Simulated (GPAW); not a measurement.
## Dielectric function and optical constants of MgTe

Aim: the dielectric function of MgTe, and the optical constants that follow from it.

Program: GPAW 26.7.0. Level of theory: DFT, LDA, plane-wave PAW (GPAW data sets), scalar-relativistic, RPA, optical limit. Results are calculated unless marked as measured.

**1. Set-up**

Symmetry: P6_3mc, No. 186, hexagonal system. Conventional cell: a = 4.520 Å, b = 4.520 Å, c = 7.330 Å, α = 90.00°, β = 90.00°, γ = 120.00°. Nearest to Te lie 4 Mg at 2.74 to 2.82 Å. Mg has 4 Te at 2.74 to 2.82 Å nearest. Farther neighbours and most contacts between anions are not listed.

Coordinates:

```cif
data_structure
_symmetry_space_group_name_H-M 'P 1'
_symmetry_Int_Tables_number 1
_cell_length_a 4.5200
_cell_length_b 4.5200
_cell_length_c 7.3300
_cell_angle_alpha 90.000
_cell_angle_beta 90.000
_cell_angle_gamma 120.000
_cell_volume 129.69
loop_
_atom_site_label
_atom_site_type_symbol
_atom_site_fract_x
_atom_site_fract_y
_atom_site_fract_z
_atom_site_occupancy
Te1 Te 0.66667 0.33333 0.88500 1
Te2 Te 0.33333 0.66667 0.38500 1
Mg3 Mg 0.66667 0.33333 0.50000 1
Mg4 Mg 0.33333 0.66667 0.00000 1
```

**2. Ground state**

The self-consistent density comes first; it also tells whether there is a gap, which decides the occupations and the need for a Drude term.

This step: DFT, LDA, plane-wave PAW (GPAW data sets), scalar-relativistic, ground state (GPAW 26.7.0).

gs.py reads:

```python
from ase import Atoms
from ase.dft.bandgap import bandgap
from gpaw import GPAW, PW, FermiDirac

atoms = Atoms(['Te', 'Te', 'Mg', 'Mg'],
              cell=[[4.519999999997, 0.000000000000, 0.000000000000],
                    [-2.259999999998, 3.914434825103, 0.000000000000],
                    [0.000000000000, 0.000000000000, 7.330000000000]],
              scaled_positions=[[0.666666666667, 0.333333333333, 0.885000000000],
                                [0.333333333333, 0.666666666667, 0.385000000000],
                                [0.666666666667, 0.333333333333, 0.500000000000],
                                [0.333333333333, 0.666666666667, 0.000000000000]],
              pbc=[True, True, True])
atoms.calc = GPAW(mode=PW(400), xc='LDA', kpts={'size': (6, 6, 3), 'gamma': True},
                  occupations=FermiDirac(0.05), maxiter=150, txt='gs.txt')
print('energy (eV)', atoms.get_potential_energy())
print('Fermi level (eV)', atoms.calc.get_fermi_level())
print('valence electrons', atoms.calc.get_number_of_electrons())
print('gap (eV)', bandgap(atoms.calc, output=None)[0])
print('direct gap (eV)', bandgap(atoms.calc, direct=True, output=None)[0])
atoms.calc.write('gs.gpw')
```

On the command line:

```
$ OMP_NUM_THREADS=1 python gs.py
```

Numbers of over 12 decimals in the logs are rounded to 6 here.

The program printed:

```text
__  _  _
 | _ |_)|_||  |
 |__||  | ||/\| - 26.7.0

Versions:
  Python: 3.12.14
  ASE:    3.29.0
  Numpy:  2.5.5
  Scipy:  1.18.1
  Libxc:  7.0.0

Input parameters:
  mode=PW(ecut=400.0),
  kpts=MonkhorstPack(size=(6, 6, 3), gamma=True),
  maxiter=150,
  occupations=Occupations(name='fermi-dirac', width=0.05, fixmagmom=False),
  xc=XC(name='LDA')

Diagonalizing LCAO Hamiltonian
Converting LCAO to pw mode

            Te

        Te  Mg

        Mg

Atoms  # Å, Bohr magnetons
|   | symbol |         x |        y |        z |    initial magnetic moments |
| 0 |     Te |  2.260000 | 1.304812 | 6.487050 | ( 0.0000,  0.0000,  0.0000) |
| 1 |     Te | -0.000000 | 2.609623 | 2.822050 | ( 0.0000,  0.0000,  0.0000) |
| 2 |     Mg |  2.260000 | 1.304812 | 3.665000 | ( 0.0000,  0.0000,  0.0000) |
| 3 |     Mg | -0.000000 | 2.609623 | 0.000000 | ( 0.0000,  0.0000,  0.0000) |

Unit cell  # Å
| periodic |         x |        y |        z |  lengths |     angles |
|      yes |  4.520000 | 0.000000 | 0.000000 | 4.520000 |  90.000000 |
|      yes | -2.260000 | 3.914435 | 0.000000 | 4.520000 |  90.000000 |
|      yes |  0.000000 | 0.000000 | 7.330000 | 7.330000 | 120.000000 |

Number of symmetries: 6
Symmetry operations  # r_c * U_cc + t_c -> r_c
|   | kind |            matrix            |
| 0 |  σ   |  1, 1, 0,  0,-1, 0,  0, 0, 1 |
| 1 |  E   |  1, 0, 0,  0, 1, 0,  0, 0, 1 |
| 2 |  C3  |  0, 1, 0, -1,-1, 0,  0, 0, 1 |
| 3 |  σ   |  0,-1, 0, -1, 0, 0,  0, 0, 1 |
| 4 |  σ   | -1, 0, 0,  1, 1, 0,  0, 0, 1 |
| 5 |  C3  | -1,-1, 0,  1, 0, 0,  0, 0, 1 |

BZ-sampling:
  Number of BZ points: 108
  Number of IBZ points: 17

  Monkhorst-Pack size: [6, 6, 3]
  Monkhorst-Pack shift: [0.083333, 0.083333, 0.0]

K-points  # in reciprocal-cell coordinates
|     |                                coordinates |     weight |
|   0 | (  0.00000000,   0.00000000,   0.00000000) | 0.00925926 |
|   1 | (  0.00000000,   0.00000000,   0.33333333) | 0.01851852 |
|   2 | (  0.16666667,   0.00000000,  -0.33333333) | 0.05555556 |
|   3 | (  0.16666667,   0.00000000,   0.00000000) | 0.05555556 |
|   4 | (  0.16666667,   0.00000000,   0.33333333) | 0.05555556 |
|   5 | (  0.33333333,  -0.16666667,   0.00000000) | 0.05555556 |
|   6 | (  0.33333333,  -0.16666667,   0.33333333) | 0.11111111 |
|   7 | (  0.33333333,   0.00000000,  -0.33333333) | 0.05555556 |
|   8 | (  0.33333333,   0.00000000,   0.00000000) | 0.05555556 |
|   9 | (  0.33333333,   0.00000000,   0.33333333) | 0.05555556 |
| ... |                                            |            |
|  16 | (  0.50000000,   0.50000000,   0.33333333) | 0.05555556 |

Plane wave coefficients: 2388
Cutoff: 400.0 eV

Spin-components: 1 (collinear spins)
Bands:           24
Projectors:      20
Spin-degeneracy: 2
Datatype:        complex128

Parallelization:
  kpt:    1
  domain: 1
  band:   1

Density:
  Valence electrons: 32.0
  Components: 1
  Grid points: [21 21 35]
  Charge: 0.0  # |e|

Potential:
  Grid points: [21 21 35]

species:
  Te:
    name:    Tellurium
    id:
    Z:       52.0
    valence: 6
    core:    46
    charge:  0.0  # [|e|]
    compensation charges:
      type: gauss
      rc: 0.36  # [Å]
      lmax: 2
    cutoffs:
      filter: 2.09  # [Å]
      core: 3.17  # [Å]
    projectors
    | kind |    occ | energy [eV] | rcut [Å] |
    |   5s |  2.000 |     -15.337 |    1.180 |
    |   5p |  4.000 |      -6.113 |    1.196 |
    |    s |        |      11.875 |    1.180 |
    |    p |        |      21.098 |    1.196 |
    |    d |        |       0.000 |    1.238 |

    Using partial waves for Te as LCAO basis

  Mg:
    name:    Magnesium
    id:
    Z:       12.0
    valence: 10
    core:    2
    charge:  0.0  # [|e|]
    compensation charges:
      type: gauss
      rc: 0.33  # [Å]
      lmax: 2
    cutoffs:
      filter: 1.86  # [Å]
      core: 0.54  # [Å]
    projectors
    | kind |    occ | energy [eV] | rcut [Å] |
    |   2s |  2.000 |     -79.291 |    1.090 |
    |   3s |  2.000 |      -4.782 |    1.090 |
    |   2p |  6.000 |     -46.725 |    1.085 |
    |   3p |  0.000 |      -1.374 |    1.085 |
    |    d |        |       0.000 |    1.037 |

    Using partial waves for Mg as LCAO basis

Reference energy: -380129.452320  # eV

eigensolver:
  PPCG
  Converge bands: occupied
  niter=2

density mixing:
  MSR1-Mixer
  Pratt-step length: 0.05
  Maximum mixing coefficient: 0.75
  Old densities: 10
  SVD Regularization: 0.005
  Good broyden scale: 1.0
  Trust region scale: 1.0
  Backstep threshold: 4.0
  History deletion threshold: 6.0
  Fourier metric: weight=20.0, sigma=0.015

occupation numbers:
  Fermi-Dirac:
    width: 0.0500  # eV

poisson solver:
  ecut: 3200.0  # eV

xc functional:
  name: None

convergence criteria:
- Maximum [total energy] change in last 3 cyles: 0.0005 eV / valence electron
- Maximum integral of absolute [dens]ity change: 0.0001 electrons / valence electron
- Maximum integral of absolute [eigenst]ate change: 4e-08 eV^2 / valence electron
maximum number of iterations: 150

SCF iterations
|iter     |      energy | eigst |  dens |
|iter:   1||  -15.130980 | -0.24 |       |
|iter:   2||  -15.071425 | -2.07 | -1.18 |
|iter:   3||  -14.774686 | -1.75 | -1.22 |
|iter:   4||  -14.774220 | -3.22 | -1.83 |
|iter:   5||  -14.774423c| -4.18 | -2.34 |
|iter:   6||  -14.774438c| -5.57 | -3.26 |
|iter:   7||  -14.774439c| -6.63 | -3.85 |
|iter:   8||  -14.774439c| -7.70c| -4.85c|

Converged in 8 steps
SCF loop duration: 15.167 s (1.896 s/step)
Energy contributions relative to reference atoms: (reference = -380129.452320)

Energy contributions:
  Kinetic:          27.194236
  Coulomb:         -24.872615
  Zero:              0.201991
  External:          0.000000
  Xc:              -17.298051
  Entropy:          -0.000000
  Spinorbit:         0.000000
  ----------------------------
  Free energy:     -14.774439
  Extrapolated:    -14.774439

dipole moment: (-0.000061, -0.000115, -4.194141)  # |e|*Ang

Fermi level: 3.224
Eigenvalues  # (at kpt = [0.000, 0.000, 0.000])
| band index |      eig [eV] | occ [0-2] |
|          0 |       -72.300 |     2.000 |
|        ... |               |           |
|          8 |        -8.280 |     2.000 |
|          9 |        -7.631 |     2.000 |
|         10 |        -1.201 |     2.000 |
|         11 |         1.587 |     2.000 |
|         12 |         1.587 |     2.000 |
|         13 |         2.090 |     2.000 |
|         14 |         2.090 |     2.000 |
|         15 |         2.242 |     2.000 |
|         16 |         4.571 |     0.000 |
|         17 |         5.004 |     0.000 |
|         18 |         7.390 |     0.000 |
|         19 |         7.390 |     0.000 |
|         20 |         7.811 |     0.000 |
|         21 |         8.378 |     0.000 |
|         22 |         8.378 |     0.000 |
|         23 |         9.463 |     0.000 |

Gap: 2.329 eV
Transition (v -> c):
  (s=0, k=0, n=15, [0.00, 0.00, 0.00]) -> (s=0, k=0, n=16, [0.00, 0.00, 0.00])
No difference between direct/indirect transitions

--- standard output ---
energy (eV) -14.774439
Fermi level (eV) 3.224473
valence electrons 32.0
gap (eV) 2.329094
direct gap (eV) 2.329094
```

Run time: 17 s. Hardware: 1 thread of Arm Neoverse V1, shared host; peak memory 0.16 GiB.

This step gave:

| Quantity | Value |
| --- | --- |
| energy | -14.77 eV |
| Fermi energy | 3.224 eV |
| gap on the k-mesh | 2.329 eV |
| direct gap on the mesh | 2.329 eV |
| electrons | 32 |

There is a gap, 2.33 eV on this mesh (points off the mesh can give less), so no carriers' term is needed.

**3. Bands for the response**

At the fixed density, many empty bands are solved on the mesh of the response, since the spectrum sums over them.

This step: DFT, LDA, plane-wave PAW (GPAW data sets), scalar-relativistic, bands at fixed density (GPAW 26.7.0).

nscf.py reads:

```python
from ase.dft.bandgap import bandgap
from gpaw import GPAW, FermiDirac

calc = GPAW('gs.gpw').fixed_density(kpts={'size': (12, 12, 6), 'gamma': True}, nbands=82, convergence={'bands': 76},
                                    occupations=FermiDirac(0.001), txt='nscf.txt')
print('gap (eV)', bandgap(calc, output=None)[0])
print('direct gap (eV)', bandgap(calc, direct=True, output=None)[0])
print('top band over the Fermi level (eV)', min(calc.get_eigenvalues(kpt=k)[75] for k in range(len(calc.get_ibz_k_points()))) - calc.get_fermi_level())
calc.write('full.gpw', mode='all')
```

On the command line:

```
$ OMP_NUM_THREADS=1 python nscf.py
```

The program printed:

```text
Diagonalizing LCAO Hamiltonian
Converting LCAO to pw mode
convergence criteria:
- Maximum integral of absolute [eigenst]ate change: 4e-08 eV^2 / valence electron
maximum number of iterations: 150

SCF iterations
|iter     |      energy | eigst |  dens |
|iter:   1||             | +3.64 |       |
|iter:   2||             | +2.47 |       |
|iter:   3||             | +1.58 |       |
|iter:   4||             | +0.71 |       |
|iter:   5||             | +0.13 |       |
|iter:   6||             | -0.44 |       |
|iter:   7||             | -0.90 |       |
|iter:   8||             | -1.41 |       |
|iter:   9||             | -1.87 |       |
|iter:  10||             | -2.41 |       |
|iter:  11||             | -2.87 |       |
|iter:  12||             | -3.38 |       |
|iter:  13||             | -3.81 |       |
|iter:  14||             | -4.32 |       |
|iter:  15||             | -4.79 |       |
|iter:  16||             | -5.29 |       |
|iter:  17||             | -5.75 |       |
|iter:  18||             | -6.23 |       |
|iter:  19||             | -6.65 |       |
|iter:  20||             | -7.02 |       |
|iter:  21||             | -7.38 |       |
|iter:  22||             | -7.64c|       |
SCF steps: 22
  __  _  _
 | _ |_)|_||  |
 |__||  | ||/\| - 26.7.0

Versions:
  Python: 3.12.14
  ASE:    3.29.0
  Numpy:  2.5.5
  Scipy:  1.18.1
  Libxc:  7.0.0

Input parameters:
  mode=PW(ecut=400.0),
  convergence={'bands': 76},
  gpts=array([21, 21, 35]),
  kpts=MonkhorstPack(size=(12, 12, 6), gamma=True),
  maxiter=150,
  nbands=82,
  occupations=Occupations(name='fermi-dirac', width=0.001, fixmagmom=False),
  parallel={},
  xc=XC(name='LDA')

--- standard output ---
gap (eV) 2.329094
direct gap (eV) 2.329094
top band over the Fermi level (eV) 28.501897
```

Wall time 13 min (1 thread); peak memory 0.52 GiB.

(Continued in part 2 of 2.)

[Machine, clock and banner lines and Python warnings are left out of the logs.]

[Logs are printed without paths, hosts, clocks, repeated set-up lines and the standing remarks that a program may print on its own settings, such as how far it seeks lower states.]

[Hosts, paths, dates, database ids (printed as entryN), source tags and the programs' standing remarks are cut or masked in the printed files.]
